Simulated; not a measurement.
# Convergence of a linear-scaling basis for MgAl2C2 (P-3m1) (90 atoms), part 2 of 2

Wanted: errors and times of a linear-scaling basis for MgAl2C2 (P-3m1) (90 atoms). A setting counts as converged where the r.m.s. difference of forces stays under 1 % of the r.m.s. force.

Kohn-Sham DFT, PBE, PAW (set soft_2), plane waves.

So far. Step 3 (Support functions medium): Forces differ from the reference by 0.23 meV/Å r.m.s., 0.019 % of their size, well within a tolerance of 1 %; the energy by -1.6 meV/atom. It took 55 s and 10 cycles; the reference's time can't be set against it, since the two runs asked for unlike analyses. Step 4 (Support functions low): Forces differ from the reference by 0.25 meV/Å r.m.s., 0.021 % of their size, well within a tolerance of 1 %; the energy by -1.6 meV/atom.

## (5) Support functions medium, radius 3.43 Å

The radius confines each support function; a larger one gives more freedom and more work per atom.

This step: Kohn-Sham DFT, PBE, PAW (set soft_2), localised support functions (medium).

Input file input.yaml:

```yaml
crystal:
  lattice:
    - [10.131, 0.0, 0.0]
    - [-5.0655, 8.7737, 0.0]
    - [0.0, 0.0, 11.634]
  atoms:
    [... the 90 atom lines of step 2 ...]
kpoints:
  mp_grid: { grid: [2, 2, 1] }
hamiltonian:
  xc: pbe
scf:
  occupations: { method: fermi_dirac, width: 0.025 }
  eigensolver: { kind: { support_functions: { accuracy: medium, radius: 3.43 } } }
  max_iter: 150
output:
  forces: true
```

The run is started by

```console
dft run input.yaml --threads 4 --pin off --max-ram 8192MiB --backend cpu --events-out ev --progress --plain --runs-dir out
```

Numbers of over 12 decimals in the logs are rounded to 6 here.

What it wrote:

```text
[...]
Crystal: 90 atoms, lattice volume = 1034.104 Å³
Basis set: ecut = 420 eV, 20175 PW (Γ), exchange–correlation on 144×144×160 points (8 copies of the dense FFT grid, shifted against one another)
Bands: 260, of which v1, the nominal top of the filled ones, is band 216 counted from 1 (215 counted from 0)
Symmetry: 1 space group operations
k-points: 4
[...]
SCF iter   1: F=—  HF=-62999.843520 eV  |F-HF|=—  |Δ(HF+E_count)|=         —  Δρ=1.03e-1  dr2=1.58e2  ethr=1.00e-1
[...]
SCF iter   9: F=—  HF=-63008.952282 eV  |F-HF|=—  |Δ(HF+E_count)|=   4.85e-3  Δρ=1.59e-5  dr2=2.19e-6  ethr=2.07e-9  κ⁻¹=7.1e-8(r=7)
SCF iter  10: F=-63008.955840 eV  HF=-63008.955840 eV  |F-HF|=8.60e-8  |Δ(HF+E_count)|=   3.56e-3  Δρ=5.13e-6  dr2=3.18e-7  ethr=5.07e-10
SCF 1 converged in 10 iterations: F = -63008.998723 eV  dr2 = 3.18e-7
[...]
SCF converged after 10 iterations
[...]
Free energy (F): -63008.998723 eV
[...]
Internal energy: -63008.998723 eV  (E = F + TS)
E sigma→0 (E₀):  -63008.998723 eV
Fermi energy:    9.364968 eV
[...]
Σ components = -63008.998723   (vs F -63008.998723, Δ=0.00e0)
--- Forces (eV/Å), atoms counted from 1 ---
  atom   1  Mg    -0.12440600     0.00497668    -0.01221195
  atom   2  Al    -0.07461712    -0.09137795    -2.92419874
  atom   3  Al    -0.27334396     0.24952179     3.32936156
  atom   4  C      0.39848822    -0.11316906    -1.13966745
[...]
atom  90  C     -0.01927964     0.01937561     0.62582415
  max |Σ_I F_I| component: 2.60e-3 eV/Å
--- Band table (eV) ---
[...]
```

The job ended after 52 s (4 threads of Intel Xeon Platinum 8488C (Sapphire Rapids), shared host; peak memory 2.6 GiB).

Keys that differ from the reference: support_functions.accuracy = "medium", support_functions.radius = 3.43 and scf.max_iter = 150.

Forces differ from the reference by 0.24 meV/Å r.m.s., 0.021 % of their size, well within a tolerance of 1 %; the energy by -1.5 meV/atom. It took 52 s and 10 cycles; the reference's time can't be set against it, since the two runs asked for unlike analyses.

## (6) Support functions medium, radius 3.71 Å

The radius confines each support function; a larger one gives more freedom and more work per atom.

input.yaml, the sections that differ from step 5:

```yaml
scf:
  occupations: { method: fermi_dirac, width: 0.025 }
  eigensolver: { kind: { support_functions: { accuracy: medium, radius: 3.71 } } }
  max_iter: 150
# crystal, kpoints, hamiltonian, output: as in step 5
```

What it wrote:

```text
[...]
Crystal: 90 atoms, lattice volume = 1034.104 Å³
Basis set: ecut = 420 eV, 20175 PW (Γ), exchange–correlation on 144×144×160 points (8 copies of the dense FFT grid, shifted against one another)
Bands: 260, of which v1, the nominal top of the filled ones, is band 216 counted from 1 (215 counted from 0)
Symmetry: 1 space group operations
k-points: 4
[...]
SCF iter   1: F=—  HF=-63003.890259 eV  |F-HF|=—  |Δ(HF+E_count)|=         —  Δρ=1.04e-1  dr2=1.60e2  ethr=1.00e-1
[...]
SCF iter   9: F=—  HF=-63008.980394 eV  |F-HF|=—  |Δ(HF+E_count)|=   2.07e-3  Δρ=1.63e-5  dr2=2.17e-6  ethr=2.36e-9  κ⁻¹=5.8e-8(r=7)
SCF iter  10: F=-63008.980393 eV  HF=-63008.980393 eV  |F-HF|=2.36e-7  |Δ(HF+E_count)|=   1.24e-6  Δρ=5.27e-6  dr2=2.19e-7  ethr=5.02e-10
SCF 1 converged in 10 iterations: F = -63008.999167 eV  dr2 = 2.19e-7
[...]
SCF converged after 10 iterations
[...]
Free energy (F): -63008.999167 eV
[...]
Internal energy: -63008.999167 eV  (E = F + TS)
E sigma→0 (E₀):  -63008.999167 eV
Fermi energy:    9.364455 eV
[...]
Σ components = -63008.999167   (vs F -63008.999167, Δ=0.00e0)
--- Forces (eV/Å), atoms counted from 1 ---
  atom   1  Mg    -0.12463452     0.00498558    -0.01249010
  atom   2  Al    -0.07473624    -0.09095382    -2.92446694
  atom   3  Al    -0.27306803     0.24957322     3.32971961
  atom   4  C      0.39897850    -0.11328826    -1.13951293
[...]
atom  90  C     -0.01910201     0.01924585     0.62590249
  max |Σ_I F_I| component: 1.75e-3 eV/Å
--- Band table (eV) ---
[...]
```

Run time: 58 s. Hardware: 4 threads; peak memory 2.9 GiB; 3.6 min of CPU time.

Keys that differ from the reference: support_functions.accuracy = "medium", support_functions.radius = 3.71 and scf.max_iter = 150.

Forces differ from the reference by 0.18 meV/Å r.m.s., 0.016 % of their size, well within a tolerance of 1 %; the energy by -1.6 meV/atom. It took 58 s and 10 cycles; the reference's time can't be set against it, since the two runs asked for unlike analyses.

## (7) Support functions medium, radius 3.95 Å

The radius confines each support function; a larger one gives more freedom and more work per atom.

input.yaml, the sections that differ from step 6:

```yaml
scf:
  occupations: { method: fermi_dirac, width: 0.025 }
  eigensolver: { kind: { support_functions: { accuracy: medium, radius: 3.95 } } }
  max_iter: 150
# crystal, kpoints, hamiltonian, output: as in step 6
```

What it wrote:

```text
[...]
Crystal: 90 atoms, lattice volume = 1034.104 Å³
Basis set: ecut = 420 eV, 20175 PW (Γ), exchange–correlation on 144×144×160 points (8 copies of the dense FFT grid, shifted against one another)
Bands: 260, of which v1, the nominal top of the filled ones, is band 216 counted from 1 (215 counted from 0)
Symmetry: 1 space group operations
k-points: 4
[...]
SCF iter   1: F=—  HF=-63005.215463 eV  |F-HF|=—  |Δ(HF+E_count)|=         —  Δρ=1.04e-1  dr2=1.60e2  ethr=1.00e-1
[...]
SCF iter   9: F=—  HF=-63008.991058 eV  |F-HF|=—  |Δ(HF+E_count)|=   1.05e-3  Δρ=1.65e-5  dr2=2.15e-6  ethr=2.49e-9  κ⁻¹=6.0e-8(r=7)
SCF iter  10: F=-63008.991772 eV  HF=-63008.991773 eV  |F-HF|=8.01e-8  |Δ(HF+E_count)|=   7.14e-4  Δρ=4.66e-6  dr2=2.35e-7  ethr=4.98e-10
SCF 1 converged in 10 iterations: F = -63008.999305 eV  dr2 = 2.35e-7
[...]
SCF converged after 10 iterations
[...]
Free energy (F): -63008.999305 eV
[...]
Internal energy: -63008.999305 eV  (E = F + TS)
E sigma→0 (E₀):  -63008.999305 eV
Fermi energy:    9.364224 eV
[...]
Σ components = -63008.999305   (vs F -63008.999305, Δ=0.00e0)
--- Forces (eV/Å), atoms counted from 1 ---
  atom   1  Mg    -0.12445865     0.00477872    -0.01268510
  atom   2  Al    -0.07467002    -0.09098603    -2.92435995
  atom   3  Al    -0.27291472     0.24952933     3.32975277
  atom   4  C      0.39894763    -0.11334653    -1.13943847
[...]
atom  90  C     -0.01916558     0.01919745     0.62570188
  max |Σ_I F_I| component: 6.22e-4 eV/Å
--- Band table (eV) ---
[...]
```

It took 75 s on 4 threads; peak memory 3.2 GiB.

Keys that differ from the reference: support_functions.accuracy = "medium", support_functions.radius = 3.95 and scf.max_iter = 150.

Forces differ from the reference by 0.15 meV/Å r.m.s., 0.013 % of their size, well within a tolerance of 1 %; the energy by -1.6 meV/atom. It took 75 s and 10 cycles; the reference's time can't be set against it, since the two runs asked for unlike analyses.

## (8) All settings compared

Each row is set against the plane-wave reference (Kohn-Sham DFT, PBE, PAW (set soft_2), plane waves; r.m.s. force component 1.17 eV/Å). Energies are set beside the reference only for runs with its functional, potentials and electron count. Times are for 4 threads of Intel Xeon Platinum 8488C (Sapphire Rapids), shared host. The reference's time includes the DOS, the stress and grids, which some other runs skip.

| run | Δ force, r.m.s. (meV/Å) | share of r.m.s. force (%) | Δ energy (meV/atom) | Δ gap (eV) | cycles | time | host memory (GiB) |
| --- | --- | --- | --- | --- | --- | --- | --- |
| reference | - | - | - | - | 7 | 29 s | 5.5 |
| support functions medium | 0.227 | 0.0193 | -1.55 | 0.0011 | 10 | 55 s | 2.7 |
| support functions low | 0.247 | 0.0211 | -1.55 | 0.0011 | 9 | 51 s | 2.7 |
| support functions medium, radius 3.43 Å | 0.243 | 0.0207 | -1.55 | 0.0015 | 10 | 52 s | 2.6 |
| support functions medium, radius 3.71 Å | 0.185 | 0.0158 | -1.55 | 7.0e-4 | 10 | 58 s | 2.9 |
| support functions medium, radius 3.95 Å | 0.149 | 0.0127 | -1.55 | 3.0e-4 | 10 | 75 s | 3.2 |

## (9) The reference in detail

The comparisons rest on this run, so its electronic structure is set out here.

Length of the force by element:

| element | coordination | atoms | mean length of the force (eV/Å) | spread | least | most |
| --- | --- | --- | --- | --- | --- | --- |
| Al | all | 36 | 3.09 | 0.172 | 2.74 | 3.40 |
| C | all | 36 | 0.844 | 0.134 | 0.466 | 1.21 |
| Mg | all | 18 | 0.099 | 0.0451 | 0.0187 | 0.191 |

Löwdin charges by element (they lack the spilled electrons, 0.046 e an atom on average):

| element | coordination | atoms | mean charge (e) | spread | least | most |
| --- | --- | --- | --- | --- | --- | --- |
| Al | all | 36 | 0.621 | 0.0043 | 0.613 | 0.629 |
| C | all | 36 | -1.31 | 0.0033 | -1.32 | -1.30 |
| Mg | all | 18 | 1.61 | 0.0011 | 1.61 | 1.61 |

States in the cell by windows of 1 eV, zero at the Fermi level; the larger projections on atomic orbitals stand beside the total:

| from (eV) | to (eV) | total | C p | Al p | Al s | C s | Mg s |
| --- | --- | --- | --- | --- | --- | --- | --- |
| -14 | -13 | 9.3 | 0.5 | 2.2 | 2.9 | 3.2 | 0.5 |
| -13 | -12 | 11.3 | 0.6 | 3.9 | 2.2 | 4.3 | 0.3 |
| -12 | -11 | 26.9 | 0.9 | 9.8 | 2.6 | 13.0 | 0.6 |
| -11 | -10 | 23.5 | 0.3 | 8.5 | 0.3 | 14.1 | 0.1 |
| -10 | -8 | 0.0 | 0.0 | 0.0 | 0.0 | 0.0 | 0.0 |
| -8 | -7 | 4.0 | 1.9 | 1.1 | 0.6 | 0.3 | 0.2 |
| -7 | -6 | 32.7 | 16.5 | 7.4 | 4.9 | 2.0 | 1.7 |
| -6 | -5 | 23.8 | 13.0 | 3.4 | 3.6 | 2.7 | 0.9 |
| -5 | -4 | 36.9 | 20.7 | 8.8 | 2.1 | 3.6 | 1.2 |
| -4 | -3 | 25.7 | 16.6 | 6.6 | 0.6 | 1.0 | 0.4 |
| -3 | -2 | 59.4 | 44.1 | 9.3 | 1.5 | 1.9 | 1.0 |
| -2 | -1 | 30.1 | 26.1 | 2.4 | 0.2 | 0.3 | 0.2 |
| -1 | 0 | 3.4 | 3.2 | 0.1 | 0.0 | 0.0 | 0.0 |
| 0 | 1 | 2.1 | 0.2 | 1.0 | 0.1 | 0.5 | 0.0 |
| 1 | 2 | 15.6 | 2.6 | 6.2 | 0.9 | 2.1 | 1.5 |
| 2 | 3 | 11.6 | 2.3 | 3.8 | 0.7 | 1.3 | 1.8 |
| 3 | 4 | 38.7 | 4.8 | 12.7 | 5.3 | 5.6 | 4.5 |
| 4 | 5 | 28.7 | 3.7 | 8.7 | 4.2 | 3.4 | 2.5 |

Between -26 and -14 eV lie 1 more states.

The stored curve holds about 288 of the 432 electrons; the rest, give or take the few that broadening carries across the Fermi level, lie in deeper levels below its range.

The levels nearest the highest filled one (over half full), pooled over k-points and spins:

| level less the highest filled one (eV) | occupation |
| --- | --- |
| -0.161 | 2 |
| -0.154 | 2 |
| -0.151 | 2 |
| -0.147 | 2 |
| -0.0049 | 2 |
| 0 | 2 |
| 1.68 | 0 |
| 1.68 | 0 |
| 1.68 | 0 |
| 1.85 | 0 |
| 1.85 | 0 |
| 1.85 | 0 |

Valence density in the ac plane at fractional y = 0.110, with atoms of Al and C within 0.2 Å of it. It is the smooth field of the valence electrons, not physical close to the nuclei.

Values in e/Å³, 13 rows by 16 columns, each cell a mean:
```
0.2 0.2 0.1 0.1 0.1 0.1 0.2 0.1 0.1 0.1 0.1 0.2 0.2 0.1 0.1 0.1
0.3 0.4 0.2 0.1 0.2 0.3 0.4 0.3 0.2 0.1 0.3 0.4 0.3 0.2 0.1 0.2
0.3 0.3 0.2 0.1 0.2 0.3 0.3 0.3 0.1 0.1 0.2 0.3 0.3 0.2 0.1 0.2
0.2 0.2 0.4 0.5 0.4 0.2 0.2 0.3 0.5 0.5 0.3 0.2 0.2 0.4 0.5 0.4
0.2 0.2 0.8 1.5 1.1 0.3 0.2 0.5 1.4 1.4 0.5 0.2 0.3 1.1 1.6 0.8
0.1 0.1 0.4 0.8 0.5 0.2 0.1 0.3 0.7 0.7 0.3 0.1 0.2 0.5 0.8 0.4
0.1 0.1 0.1 0.1 0.1 0.1 0.1 0.1 0.1 0.1 0.1 0.1 0.1 0.1 0.1 0.1
0.3 0.3 0.2 0.1 0.1 0.2 0.3 0.2 0.1 0.1 0.2 0.3 0.2 0.2 0.1 0.2
0.3 0.3 0.2 0.1 0.2 0.3 0.4 0.3 0.1 0.1 0.3 0.3 0.3 0.2 0.1 0.2
0.2 0.2 0.2 0.2 0.2 0.2 0.2 0.2 0.2 0.2 0.2 0.2 0.2 0.2 0.2 0.2
0.2 0.2 0.6 1.1 0.8 0.3 0.2 0.4 1.0 1.0 0.4 0.2 0.3 0.8 1.1 0.6
0.2 0.2 0.7 1.4 1.0 0.3 0.2 0.4 1.3 1.3 0.5 0.2 0.3 0.9 1.4 0.8
0.1 0.1 0.2 0.3 0.2 0.1 0.1 0.1 0.2 0.2 0.1 0.1 0.1 0.2 0.3 0.2
```
Columns run along a (10.1 Å), rows up along c (11.6 Å). Atoms in or near the plane, at fractional coordinates: Al at (0.22, 0.31), C at (0.22, 0.13), Al at (0.22, 0.81), C at (0.22, 0.63), Al at (0.55, 0.31), C at (0.55, 0.13), Al at (0.56, 0.81), C at (0.55, 0.63), Al at (0.89, 0.31), C at (0.89, 0.13), Al at (0.89, 0.81), C at (0.89, 0.63).

Electrostatic potential energy in the ac plane at fractional y = 0.110, with atoms of Al and C within 0.2 Å of it. With pseudopotentials it is smooth inside the atoms' cores, unlike the true potential.

Ten even steps from '0' (-35 eV) to '9' (11 eV), each cell a mean:
```
9889999999889999999888999999
9999999999999999999999999999
9999876789999976789999987679
9998667668999766668999866667
9998678668998668757999767866
8998766678998766668999866667
8888887888888887888888888788
8788853588878863489878974469
9899700179989820059989940028
9999841489999952389999973259
9999999999989999999989999999
8889999999888999999888999999
8889999999888999999888999999
9999999999999999999999999999
9999876789999976789999987779
9998667668999767668999866667
9998678768998668757999767866
8998766678998766668999866667
8888887888888887888888887788
8788853588878863489878884369
9899700179889820059989950028
9999841489999952279999972259
9999999999989999999989999999
8889999998888999999888999999
```
Columns run along a (10.1 Å; values clipped at the 3rd and 97th percentile), rows up along c (11.6 Å). Atoms in or near the plane, at fractional coordinates: Al at (0.22, 0.31), C at (0.22, 0.13), Al at (0.22, 0.81), C at (0.22, 0.63), Al at (0.55, 0.31), C at (0.55, 0.13), Al at (0.56, 0.81), C at (0.55, 0.63), Al at (0.89, 0.31), C at (0.89, 0.13), Al at (0.89, 0.81), C at (0.89, 0.63).

Mean Löwdin charges: Al +0.62, C -1.31, Mg +1.61 e (they miss 0.96 % of the electrons, so they add up to more than the cell's charge). The largest share in the top eV of filled states is C p (92 % of the projected weight), and in the lowest eV of empty states Al p (49 % of the projected weight).

## (10) Distances and neighbours

These statistics describe the geometry on which the runs were made.

Density 2.96 g/cm³, 11.49 Å³ an atom.

g(r), total and by pair (bins of 0.2 Å):

| r (Å) | total | Al-Al | Al-C | Al-Mg | C-C | C-Mg | Mg-Mg |
| --- | --- | --- | --- | --- | --- | --- | --- |
| 2.00 | 3.38 | 0.00 | 10.55 | 0.00 | 0.00 | 0.00 | 0.00 |
| 2.20 | 0.07 | 0.00 | 0.21 | 0.00 | 0.00 | 0.00 | 0.00 |
| 2.40 | 2.40 | 5.87 | 0.00 | 0.00 | 0.00 | 9.15 | 0.00 |
| 2.60 | 0.32 | 0.00 | 0.00 | 0.00 | 0.00 | 1.99 | 0.00 |
| 2.80 | 0.00 | 0.00 | 0.00 | 0.00 | 0.00 | 0.00 | 0.00 |
| 3.00 | 1.27 | 0.00 | 0.00 | 8.00 | 0.00 | 0.00 | 0.00 |
| 3.20 | 0.00 | 0.00 | 0.00 | 0.00 | 0.00 | 0.00 | 0.00 |
| 3.40 | 2.89 | 5.99 | 0.00 | 0.00 | 9.03 | 0.00 | 12.06 |
| 3.60 | 0.41 | 0.00 | 0.00 | 0.00 | 2.58 | 0.00 | 0.00 |
| 3.80 | 0.26 | 0.00 | 0.82 | 0.00 | 0.00 | 0.00 | 0.00 |
| 4.00 | 2.21 | 0.00 | 6.52 | 0.69 | 0.00 | 0.00 | 0.00 |
| 4.20 | 1.48 | 1.99 | 0.00 | 3.36 | 0.00 | 3.91 | 0.00 |
| 4.40 | 0.54 | 0.00 | 0.00 | 3.33 | 0.00 | 0.00 | 0.00 |
| 4.60 | 0.29 | 0.00 | 0.00 | 0.09 | 0.00 | 1.72 | 0.00 |
| 4.80 | 0.70 | 1.48 | 0.00 | 0.00 | 1.51 | 1.40 | 0.00 |
| 5.00 | 1.09 | 0.00 | 2.71 | 0.00 | 1.39 | 0.00 | 0.00 |
| 5.20 | 0.83 | 0.00 | 2.54 | 0.14 | 0.00 | 0.00 | 0.00 |
| 5.40 | 1.55 | 2.40 | 0.13 | 2.28 | 0.00 | 4.74 | 0.00 |
| 5.60 | 1.02 | 0.00 | 1.00 | 4.36 | 0.00 | 0.00 | 0.00 |
| 5.80 | 1.88 | 3.66 | 0.00 | 0.00 | 4.69 | 2.05 | 5.35 |
| 6.00 | 0.31 | 0.02 | 0.00 | 0.00 | 1.89 | 0.00 | 0.00 |
| 6.20 | 0.81 | 0.00 | 1.77 | 1.47 | 0.00 | 0.00 | 0.00 |
| 6.40 | 0.57 | 0.00 | 0.81 | 1.99 | 0.00 | 0.00 | 0.00 |
| 6.60 | 0.27 | 0.06 | 0.01 | 0.00 | 0.10 | 1.43 | 0.23 |
| 6.80 | 2.52 | 5.96 | 0.75 | 0.00 | 4.43 | 1.63 | 8.85 |
| 7.00 | 1.33 | 0.00 | 4.15 | 0.00 | 0.00 | 0.00 | 0.00 |
| 7.20 | 0.86 | 1.33 | 0.71 | 0.00 | 0.00 | 2.65 | 0.00 |
| 7.40 | 0.64 | 0.25 | 0.61 | 2.52 | 0.00 | 0.00 | 0.00 |

Bonds by pair of elements; cutoffs follow the first minimum of g(r), held within bounds set by covalent radii, and pairs that aren't listed don't count as bonded:

| pair A-B | cutoff (Å) | bonds | mean length (Å) | spread (Å) | shortest (Å) | B about A | A about B |
| --- | --- | --- | --- | --- | --- | --- | --- |
| Al-C | 2.48 | 144 | 2.06 | 0.017 | 2.02 | 4 | 4 |
| C-Mg | 2.89 | 108 | 2.49 | 0.015 | 2.45 | 3 | 6 |

How many atoms have how many bonded neighbours:

| element | mean | 4 | 6 | 7 |
| --- | --- | --- | --- | --- |
| Al | 4 | 36 | 0 | 0 |
| C | 7 | 0 | 0 | 36 |
| Mg | 6 | 0 | 18 | 0 |

Counting bonds as in the table, all Al atoms have 4, all C atoms have 7 and all Mg atoms have 6 bonded neighbours.

A closer look about Al28, which bears the longest force: 11 atoms, nearest first, numbered in the order of the input, with positions taken from that point.

| atom | x | y | z | distance (Å) | bonds | Löwdin charge (e) | Fx | Fy | Fz (eV/Å) |
| --- | --- | --- | --- | --- | --- | --- | --- | --- | --- |
| Al28 | 0.00 | 0.00 | 0.00 | 0.00 | 4 | 0.61 | 0.08 | 0.18 | 3.39 |
| C19 | 0.00 | -1.94 | 0.65 | 2.05 | 7 | -1.31 | 0.00 | 0.04 | -0.66 |
| C29 | -1.69 | 0.98 | 0.69 | 2.07 | 7 | -1.31 | 0.11 | 0.02 | -1.07 |
| C30 | 0.00 | 0.01 | -2.08 | 2.08 | 7 | -1.31 | 0.04 | 0.04 | 0.92 |
| C59 | 1.70 | 1.00 | 0.66 | 2.08 | 7 | -1.31 | -0.29 | -0.16 | -0.78 |
| Al17 | -0.01 | -1.94 | -1.42 | 2.40 | 4 | 0.63 | 0.14 | -0.25 | -3.10 |
| Al27 | -1.67 | 0.99 | -1.41 | 2.40 | 4 | 0.62 | -0.30 | 0.15 | -2.95 |
| Al57 | 1.67 | 1.01 | -1.41 | 2.41 | 4 | 0.62 | 0.21 | -0.22 | -3.12 |
| Mg21 | -1.68 | -0.95 | 2.21 | 2.93 | 6 | 1.61 | -0.03 | 0.04 | 0.08 |
| Mg51 | 1.69 | -0.96 | 2.20 | 2.94 | 6 | 1.61 | 0.01 | 0.01 | 0.01 |
| Mg31 | 0.00 | 1.97 | 2.22 | 2.97 | 6 | 1.61 | 0.01 | -0.08 | -0.06 |

The column of bonds counts only the pairs Al-C within 2.48 Å, C-Mg within 2.89 Å; other neighbours, such as metal atoms beside each other in a compound, aren't counted, and periodic images can show an atom twice.

## (11) Summary of results

```
free energy per atom                             : -700.0984 eV/atom
density                                          : 2.957 g/cm³
pressure                                         : 3.045 GPa
r.m.s. force component                           : 1.174 eV/Å
gap (highest filled to lowest empty level) : 1.681 eV
wall time of the 6 DFT runs                      : 5.4 min
```

In words: Against plane waves at 420 eV, the forces differ by 0.23 meV/Å (0.019 %) with support functions medium, and by 0.15 meV/Å in the closest run (support functions medium, radius 3.95 Å). At 90 atoms the fastest of the runs at a preset level, support functions low, takes roughly 1.8 times the time of plane waves (whose run also made extra analyses, so the like-for-like ratio is larger), in 9 SCF cycles against 7. Differences between support functions and plane waves include what basis error the plane-wave run still has. As the radius goes from 3.43 to 3.95 Å, the force difference goes from 0.24 to 0.15 meV/Å, and the time from 52 s to 75 s.

The highest filled and lowest empty levels differ by 1.68 eV on the run's k-points; the mesh holds the band edges only if they fold onto it, so the gap at this level can be narrower or closed, while semilocal functionals tend to narrow gaps against experiment. Counting bonds as in the table, all Al atoms have 4, all C atoms have 7 and all Mg atoms have 6 bonded neighbours.

What to keep in mind: The geometry starts from published positions, was displaced at random and isn't relaxed at this level: its force components are 1.2 eV/Å r.m.s. The stress is far from hydrostatic: its diagonal is 4.1, 4.1, 0.9 GPa, compression counted positive. The published positions, changed by the recipe (random displacements or longer bonds to H), lie far from the minimum at this level of theory. The pressure of 3.0 GPa belongs to a cell and atoms that aren't relaxed at this level.

[Logs are printed without paths, hosts, clocks, repeated set-up lines and the standing remarks that a program may print on its own settings, such as how far it seeks lower states.]

[Hosts, paths, dates, database ids (printed as entryN), source tags and the programs' standing remarks are cut or masked in the printed files.]
